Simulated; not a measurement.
# Lattice dynamics of ScAs (Fm-3m), part 2 of 2

How does ScAs (Fm-3m) vibrate, and is this structure a minimum?

DFT PBEsol, scalar-relativistic, plane waves, PAW; PAW set soft_1.

So far. Step 3 (Tight relaxation): The forces vanish by symmetry and the pressure is 0.000 GPa, within the tolerances set. The cell now holds 19.80 Å³/atom. The relaxed cell has a = 5.410 Å (conventional setting).

## Step 4: Modes at Γ

The zone centre comes first: it holds the modes that light can see, as far as symmetry allows. No field response is asked, since the mesh shows no gap.

File input.yaml:

```yaml
crystal:
  lattice:
    - [0.0, 2.7051191697, 2.7051191697]
    - [2.7051191697, 0.0, 2.7051191697]
    - [2.7051191697, 2.7051191697, 0.0]
  atoms:
    - { symbol: Sc, position: [0.0, 0.0, 0.0] }
    - { symbol: As, position: [0.5, 0.5, 0.5] }
kpoints:
  mp_grid: { grid: [16, 16, 16] }
hamiltonian:
  xc: pbesol
  pseudopotentials: { kind: paw, paw: { folder: soft_1 }, xc_functional: pbe }
scf:
  occupations: { method: methfessel_paxton, width: 0.2 }
output:
  eigenvalues: true
phonons:
  method: dfpt
```

Command:

```console
dft run input.yaml --threads 4 --pin off --max-ram 10240MiB --backend cpu --events-out ev --progress --plain --runs-dir out
```

Numbers of over 12 decimals in the logs are rounded to 6 here.

What it wrote:

```text
[...]
Crystal: 2 atoms, lattice volume = 39.590 Å³
Basis set: ecut = 420 eV, 749 PW (Γ), exchange–correlation on 54×54×54 points (8 copies of the dense FFT grid, shifted against one another)
Bands: 17, of which v1, the nominal top of the filled ones, is band 13 counted from 1 (12 counted from 0)
Symmetry: 48 space group operations
k-points: 349 of 4096 (irreducible under 8 space group operations, time reversal used)
[...]
SCF iter   1: F=—  HF=-6927.370520 eV  |F-HF|=—  |Δ(HF+E_count)|=         —  Δρ=3.72e-2  dr2=5.05e-1  ethr=3.10e-3  ⟨swp⟩=4.9  Hψ=24516  notcnv=0
[...]
SCF iter  10: F=-6927.242720 eV  HF=-6927.242720 eV  |F-HF|=1.82e-12  |Δ(HF+E_count)|=  5.56e-10  S|Δr|=    0.00e0  Δρ=9.96e-8  dr2=1.51e-12  ethr=1.00e-12  ⟨swp⟩=4.0  Hψ=30315  notcnv=0
SCF 1 converged in 10 iterations: F = -6927.242720 eV  dr2 = 1.51e-12
[...]
DFPT response loops at Γ: preconditioner auto → Kerker (q_TF=auto, 2.544 Å⁻¹) (partly filled bands, converged f_vac=0.000); β = 1.00, the filter's whole step (`scf.mixing.beta` (0.50) is not read by the response loops under this deck's `scf.mixing.preconditioner`; to damp them name `kerker` or `kerker_dos`, under which they read `scf.mixing.beta`, and type it under 1.00, their step now; both keys bind the ground state too); Broyden in place of MSR1
SCF converged after 10 iterations
[...]
Free energy (F): -6927.242720 eV
[...]
Internal energy: -6927.242326 eV  (E = F + TS)
E sigma→0 (E₀):  -6927.242622 eV
Entropy (-TS):   -0.000393 eV (-0.197 meV/atom)
Fermi energy:    10.988859 eV
[...]
--- Band table (eV; the first three rows and the last of 349) ---
  k-point 0: bands = [... 9 lower, -0.7789, 11.9909, 11.9909, 11.9909, 11.9999, 11.9999, 11.9999, 12.4865]
  k-point 1: bands = [... 9 lower, -0.7295, 11.2519, 11.4556, 11.4556, 12.1119, 12.1119, 12.4362, 13.0079]
  k-point 2: bands = [... 9 lower, -0.5844, 10.3046, 10.8477, 10.8477, 12.2430, 12.2430, 12.6561, 13.7718]
  k-point 348: bands = [... 9 lower, 1.0490, 7.9093, 7.9093, 8.5159, 13.2825, 13.2825, 13.9281, 14.0434]
--- Phonons (Γ-DFPT): 2 representative perturbations + reference, on 349 of 4096 k-points (Σ response iterations 6) ---
  k mesh reduced under 8 symmetry operations, with k and −k counted as one. Each operation leaves every solved perturbation unchanged. A smaller set is not used because it would not reduce the number of displacements times k-points to solve
  ASR residual: 8.856e-5 → 0.000e0 eV/Å²; symmetrization residual: 2.540e-7 eV/Å²
  ASR residual per site (eV/Å²): 3.16e-5 8.86e-5
  Γ frequencies (cm⁻¹): 0.00 0.00 0.00 249.38 249.38 249.38
  non-analytic LO–TO correction: not included (Born effective charges unavailable; polar crystals: no LO–TO splitting at Γ)
```

Run time: 17 s. Hardware: 4 threads of Arm Neoverse V2, shared host; peak memory 0.98 GiB; 65 s of CPU time.

Numbers from this step:

```
sum-rule residual before enforcement                    : 8.86e-5 eV/Å²
point group                                             : m-3m
highest optical mode at the zone centre (no LO-TO term) : 249.4 cm⁻¹
lowest optical zone-centre mode                         : 249.4 cm⁻¹
```

Patterns of degenerate modes are one choice out of their space. The modes at Γ (shares of kinetic energy by element, %):

```
mode  frequency (cm⁻¹)  symmetry  Sc %  As %
   1               0.0  acoustic    38    62
   2               0.0  acoustic    38    62
   3               0.0  acoustic    38    62
   4             249.4       T1u    62    38
   5             249.4       T1u    62    38
   6             249.4       T1u    62    38
```

Displacements in mode 4 (249.4 cm⁻¹), the largest set to 1:
```
Sc1  1.00  0.00  0.00
As2 -0.60  0.00  0.00
```

Before it was imposed, the acoustic sum rule was missed by 8.9e-5 eV/Å². Small misses are needed for a sound result but don't prove that mesh and cutoff are converged. The lowest optical mode is real, 249 cm⁻¹.

## Step 5: Phonons on a q mesh

Stability and thermal properties need the whole zone. Linear response on a 4×4×4 q mesh gives force constants as far as a supercell of that size would.

Changes to input.yaml since step 4:

```diff
@@ -19 +19,8 @@
   method: dfpt
+  qmesh: [4, 4, 4]
+  temperatures: { t_max: 1000, t_step: 50 }
+  qpath:
+    path:
+      - [[0.0, 0.0, 0.0], [0.5, 0.0, 0.5], [0.625, 0.25, 0.625]]
+      - [[0.375, 0.375, 0.75], [0.0, 0.0, 0.0], [0.5, 0.5, 0.5], [0.5, 0.25, 0.75], [0.5, 0.0, 0.5]]
+    npoints: 10
```

What it wrote:

```text
[...]
Crystal: 2 atoms, lattice volume = 39.590 Å³
Basis set: ecut = 420 eV, 749 PW (Γ), exchange–correlation on 54×54×54 points (8 copies of the dense FFT grid, shifted against one another)
Bands: 17, of which v1, the nominal top of the filled ones, is band 13 counted from 1 (12 counted from 0)
Symmetry: 48 space group operations
k-points: 145 of 4096
[...]
SCF iter   1: F=—  HF=-6927.370510 eV  |F-HF|=—  |Δ(HF+E_count)|=         —  Δρ=3.72e-2  dr2=5.05e-1  ethr=3.10e-3  ⟨swp⟩=4.9  Hψ=10156  notcnv=0
[...]
SCF iter  10: F=-6927.242720 eV  HF=-6927.242720 eV  |F-HF|=9.09e-13  |Δ(HF+E_count)|=  5.57e-10  S|Δr|=    0.00e0  Δρ=9.92e-8  dr2=1.50e-12  ethr=1.00e-12  ⟨swp⟩=4.0  Hψ=12560  notcnv=0
SCF 1 converged in 10 iterations: F = -6927.242720 eV  dr2 = 1.50e-12
[...]
SCF iter   3: F=-6927.242720 eV  HF=-6927.242720 eV  |F-HF|=1.82e-12  |Δ(HF+E_count)|=  6.37e-12  S|Δr|=    0.00e0  Δρ=1.67e-7  dr2=5.02e-12  ethr=1.00e-12  ⟨swp⟩=2.2  Hψ=5192  notcnv=0
SCF 2 converged in 3 iterations: F = -6927.242720 eV  dr2 = 5.02e-12
phonons: the bands overlap, so this run is a metal and interpolates without the dipole-dipole term. If the crystal is really an insulator or semiconductor, its LO-TO splitting is missing
NSCF: frozen V_eff on 145 k-points
[...]
DFPT response loops at q = (0, 0, 0) (fractional): preconditioner auto → Kerker (q_TF=auto, 2.544 Å⁻¹) (partly filled bands, converged f_vac=0.000); β = 1.00, the filter's whole step (`scf.mixing.beta` (0.50) is not read by the response loops under this deck's `scf.mixing.preconditioner`; to damp them name `kerker` or `kerker_dos`, under which they read `scf.mixing.beta`, and type it under 1.00, their step now; both keys bind the ground state too); Broyden in place of MSR1
[...]
SCF converged after 10 iterations
[...]
Free energy (F): -6927.242720 eV
[...]
Internal energy: -6927.242326 eV  (E = F + TS)
E sigma→0 (E₀):  -6927.242622 eV
Entropy (-TS):   -0.000393 eV (-0.197 meV/atom)
Fermi energy:    10.988859 eV
[...]
--- Band table (eV; the first three rows and the last of 145) ---
  k-point 0: bands = [... 9 lower, -0.7789, 11.9909, 11.9909, 11.9909, 11.9999, 11.9999, 11.9999, 12.4865]
  k-point 1: bands = [... 9 lower, -0.7295, 11.2519, 11.4556, 11.4556, 12.1119, 12.1119, 12.4362, 13.0079]
  k-point 2: bands = [... 9 lower, -0.5844, 10.3046, 10.8477, 10.8477, 12.2430, 12.2430, 12.6561, 13.7718]
  k-point 144: bands = [... 9 lower, 1.0490, 7.9093, 7.9093, 8.5159, 13.2825, 13.2825, 13.9281, 14.0434]
--- Phonons (Γ-DFPT): 2 representative perturbations + reference (Σ response iterations 6) ---
  ASR residual: 8.978e-5 → 0.000e0 eV/Å²; symmetrization residual: 1.421e-6 eV/Å²
  ASR residual per site (eV/Å²): 3.12e-5 8.98e-5
  Γ frequencies (cm⁻¹): 0.00 0.00 0.00 249.38 249.38 249.38
--- Phonons (arbitrary-q DFPT): 8 irreducible q on the 4×4×4 mesh ---
  q = [0.0000, 0.0000, 0.0000] (star 1, of the zone-centre solve; hermiticity 4.42e-7, symmetrization 3.48e-12): -0.00 0.00 0.00 249.38 249.38 249.38
  q = [0.0000, 0.0000, 0.2500] (star 8, 2 solved perturbations on 2176 of 4096 k-point pairs; hermiticity 3.61e-7, symmetrization 3.39e-12): 98.89 98.89 136.78 231.58 231.58 276.39
[...]
q = [0.0000, 0.2500, 0.2500] (star 6, 4 solved perturbations in 3616 linear systems a pass and spin channel, the states on 1160 of 4096 k-point pairs; hermiticity 5.70e-8, symmetrization 4.24e-13): 76.25 76.25 173.87 228.54 247.62 247.62
[...]
sum rule: each row above includes the acoustic sum rule's correction from the zone centre's row sums; it moved no ω² by more than (0.57 cm⁻¹)²
  mesh force constants: q→R imaginary residual 4.11e-18; ASR residual 8.978e-5 → 0.000e0 eV/Å²; symmetrization residual 8.882e-15 eV/Å²
  interpolated dispersion: 62 rows × 6 modes
  density of states and harmonic sums: on the 20×20×20 q-mesh, interpolated from the force constants of a 4×4×4 supercell (no non-analytic term)
  largest difference from the sums on the solved wave vectors: F 1.18e-2 eV, S 1.58e-5 and C_V 4.01e-6 eV/K
  zero-point energy: 0.070344 eV/cell   skipped modes (ω ≤ 0): 3   left out of the sums: 6.25e-5 of the cell's modes: C_V's classical limit lies that fraction below 3 k_B per atom; for a crystal, a wire or a layer, F and S can be off by more, and a phonons.interpolated_qmesh denser along its periods is the remedy for the sampling
```

Wall time 9.6 min (4 threads); peak memory 6.3 GiB; 37 min of CPU time.

Numbers from this step:

| Property | Result |
| --- | --- |
| sum-rule residual before enforcement | 8.98e-5 eV/Å² |
| lowest frequency on the path | 0 cm⁻¹ |
| highest frequency on the path or at a solved wavevector | 284.3 cm⁻¹ |
| mean frequency | 189.1 cm⁻¹ |
| Debye temperature (second moment) | 368 K |
| logarithmic mean frequency | 178.4 cm⁻¹ |
| lowest mode on the q mesh (acoustic modes at Γ apart) | 76.25 cm⁻¹ |
| zero-point energy per atom | 35.17 meV |
| heat capacity at 300 K | 23.17 J/(mol atoms K) |
| vibrational entropy at 300 K | 29.74 J/(mol atoms K) |

Frequencies (cm⁻¹) solved at each irreducible wavevector; negative means imaginary. Frequencies by wavevector, by row:

```csv
q in reciprocal lattice units,star,mode 1,mode 2,mode 3,mode 4,mode 5,mode 6
0 0 0,1,0,0,0,249.4,249.4,249.4
0 0 0.25,8,98.9,98.9,136.8,231.6,231.6,276.4
0 0 -0.5,4,169.9,169.9,191.7,191.7,204.2,282.9
0 0.25 0.25,6,76.2,76.2,173.9,228.5,247.6,247.6
0 0.25 -0.5,24,134.7,147.8,158.1,223.2,235.4,264.2
0 0.25 -0.25,12,101.7,163,194.3,200.7,250.5,255.1
0 -0.5 -0.5,3,107.8,107.8,126.3,234.1,234.1,252.9
0.25 -0.5 -0.25,6,120,120,187.5,230.5,250.1,250.1
```

Interpolated from a 4×4×4 q mesh. The phonon branches at the labelled points (cm⁻¹):

```
    point  branch 1  branch 2  branch 3  branch 4  branch 5  branch 6
        Γ         0         0         0       249       249       249
  halfway        76        76       174       228       248       248
        X       108       108       126       234       234       253
  halfway       118       124       126       231       243       252
        U       123       143       157       220       252       257
jump to K       123       143       157       220       252       257
  halfway        85       129       165       218       250       262
        Γ         0         0         0       249       249       249
  halfway        99        99       137       232       232       276
        L       170       170       192       192       204       283
  halfway       147       150       183       208       237       268
        W       120       120       188       230       250       250
  halfway       112       126       147       236       242       252
        X       108       108       126       234       234       253
```

The phonon branches as a text plot (rows in cm⁻¹):

```
    278 |                                   *********
    267 |                       **        **         ***
    255 |******     **********************              *********
    243 |   ********   *            **  ****           **   ***
    231 |      * *  *****        ***        *        **  ********
    219 |       *        **     *            **    **  **
    207 |                  *   *               * **  **
    195 |                   ***                ******
    184 |       *              *                  **********
    172 |      * *         ****               *  ***        *
    160 |                 **    *            *  *   **       *
    148 |    **   **     **    *               *      *
    136 |           *   **       *          * *        **     *
    124 |            *******    *                        ********
    113 |   *        ***    *     **       * *              *****
    101 |         ***        *** *          *
     89 |       **              *         *
     77 |  *   *                 ****      *
     65 |    **                          **
     53 |   *                     ***
     41 | **                        **   *
     30 |                            *  *
     18 | *                          *  *
      6 |*                            **
         Γ           X  U|K            Γ         L        W     X
```

Tetrahedra on a 20×20×20 mesh, mean over bins of 5 cm-1. Interpolated from a 4×4×4 q mesh. The phonon density of states by wavenumber; read off at these points:

wavenumber (cm⁻¹), phonon density of states (1/cm⁻¹/cell) and a bar:
```
        2     0.0000 
       12     0.0001 
       22     0.0003 
       32     0.0007 
       42     0.0013 #
       52     0.0022 #
       62     0.0037 #
       72     0.0058 ##
       78     0.0072 ###
       88     0.0105 ####
       98     0.0150 ######
      108     0.0240 #########
      118     0.0309 ############
      128     0.0350 ##############
      138     0.0275 ###########
      148     0.0260 ##########
      158     0.0270 ###########
      168     0.0335 #############
      178     0.0259 ##########
      182     0.0455 ##################
      188     0.0252 ##########
      198     0.0078 ###
      208     0.0221 #########
      212     0.0307 ############
      222     0.0373 ###############
      232     0.0433 #################
      242     0.0556 ######################
      248     0.0766 ##############################
      252     0.0466 ##################
      262     0.0359 ##############
      272     0.0197 ########
      282     0.0075 ###
```

The partial phonon density of states has structure finer than the step of the table below, so its rows give means over 10 cm⁻¹, whole bins alone (the curve runs from -10 to 303 cm⁻¹). Peaks (cm⁻¹: height): As 125.8: 0.0239, 167.1: 0.0267, 184.8: 0.0356, 247.7: 0.0245; Sc 125.8: 0.0127, 247.7: 0.0476.

Phonopy on the run's constants, 19x19x19 mesh, Gaussian sigma 2.2 cm-1. Interpolated from a 4×4×4 q mesh. Partial phonon density of states against wavenumber; means over each step; values in 1/cm⁻¹/cell:

```csv
wavenumber (cm⁻¹),As,Sc
0,2.7e-5,1.7e-5
10,1.1e-6,1.1e-6
20,2.3e-4,1.4e-4
30,2.8e-4,1.7e-4
40,8.9e-4,5.3e-4
50,0.00114,6.8e-4
60,0.00213,0.00126
70,0.00333,0.00195
80,0.00519,0.00301
90,0.00764,0.00438
100,0.0107,0.00596
110,0.0171,0.00929
120,0.0205,0.0110
130,0.0210,0.0109
140,0.0182,0.00872
150,0.0183,0.00763
160,0.0206,0.00657
170,0.0243,0.00493
180,0.0263,0.00530
190,0.0161,0.00438
200,0.00381,0.00856
210,0.00793,0.0183
220,0.0106,0.0257
230,0.0131,0.0275
240,0.0172,0.0332
250,0.0196,0.0413
260,0.00823,0.0290
270,0.00404,0.0191
280,0.00141,0.0100
290,5.2e-5,4.5e-4
```

Second derivatives of the energy by pair, one row for each kind of neighbour of each atom listed. Each entry sums the pair over the periodic images of the supercell that the q mesh stands for, and in a polar crystal it holds the long-range dipole part too. Force constants by pair, by row:

```
atom  neighbour  distance (Å)  third of the trace (eV/Å²)  along the pair's line (eV/Å²)
 Sc1     itself             0                       7.763                              –
 Sc1         As         2.705                      -1.114                         -2.653
 Sc1         Sc         3.826                     -0.0647                        -0.6486
 Sc1         As         4.685                     -0.0618                        -0.1037
 Sc1         Sc          5.41                     -0.1272                        -0.3245
 Sc1         As         6.049                      0.0367                         0.1267
 Sc1         Sc         6.626                      0.0147                          0.036
 As2     itself             0                       8.643                              –
 As2         Sc         2.705                      -1.114                         -2.653
 As2         As         3.826                     -0.1069                        -0.4871
 As2         Sc         4.685                     -0.0618                        -0.1037
 As2         As          5.41                     -0.1328                          -0.38
 As2         Sc         6.049                      0.0367                         0.1267
 As2         As         6.626                      0.0111                         0.0201
```

Harmonic thermodynamic functions per atom, from the density of states. Interpolated from a 4×4×4 q mesh. Thermodynamic functions, by row:

```
T (K)  F_vib (meV/atom)  S (J/mol-atom/K)  C_V (J/mol-atom/K)
    0             35.17                 0                   0
   50             34.94             1.774               4.811
  100             32.46             8.166               14.05
  200             17.18             20.69               21.22
  300              -9.2             29.74               23.17
  400            -43.68             36.52               23.92
  500            -84.42              41.9               24.28
  600            -130.2             46.35               24.48
  700            -180.3             50.13                24.6
  800              -234             53.42               24.68
  900            -290.9             56.33               24.73
 1000            -350.6             58.94               24.77
```

Harmonic mean-square displacement, third of the trace. Interpolated from a 4×4×4 q mesh. Mean square displacements, by row:

```csv
T (K),Sc1 U_eq (Å²),As2 U_eq (Å²)
0,0.00202,0.00151
100,0.00267,0.00217
300,0.00594,0.00523
600,0.01144,0.01019
```

Symmetry leaves 8 wavevectors to solve. The lowest mode among them, the acoustic zeros apart, lies at q = (0, 0.25, 0.25) and is real, 76.2 cm⁻¹.

## Step 6: Outcome

```yaml
space_group_after_relaxation_within_0p01_a: Fm-3m
volume_per_atom: 19.8 Å³
electronic_character: no gap on this mesh
highest_optical_mode_at_the_zone_centre_no_lo_to_term: 249 cm⁻¹
lowest_optical_zone_centre_mode: 249 cm⁻¹
lowest_mode_on_the_q_mesh_acoustic_modes_at_gamma_apart: 76.2 cm⁻¹
highest_frequency_on_the_path_or_at_a_solved_wavevector: 284 cm⁻¹
zero_point_energy_per_atom: 35.2 meV
heat_capacity_at_300_k: 23.2 J/(mol atoms K)
vibrational_entropy_at_300_k: 29.7 J/(mol atoms K)
debye_temperature_second_moment: 368 K
imaginary_modes_on_the_4x4x4_q_mesh: none
```

**Reading.** The structure is a minimum as far as tested: no mode is imaginary at the 8 irreducible wavevectors of the 4×4×4 mesh, and the softest away from the acoustic zeros lies at 76 cm⁻¹. The optical modes at Γ form one degenerate level at 249 cm⁻¹. With no gap, or one that is small against the smearing, the frequencies hang on the k mesh and the smearing, most of all near Kohn anomalies. The PAW files were made for PBE and serve the other functionals too. These are harmonic frequencies at zero temperature: anharmonic shifts, linewidths and thermal expansion are left out.

[Logs are printed without paths, hosts, clocks, repeated set-up lines and the standing remarks that a program may print on its own settings, such as how far it seeks lower states.]

[Hosts, paths, dates, database ids (printed as entryN), source tags and the programs' standing remarks are cut or masked in the printed files.]
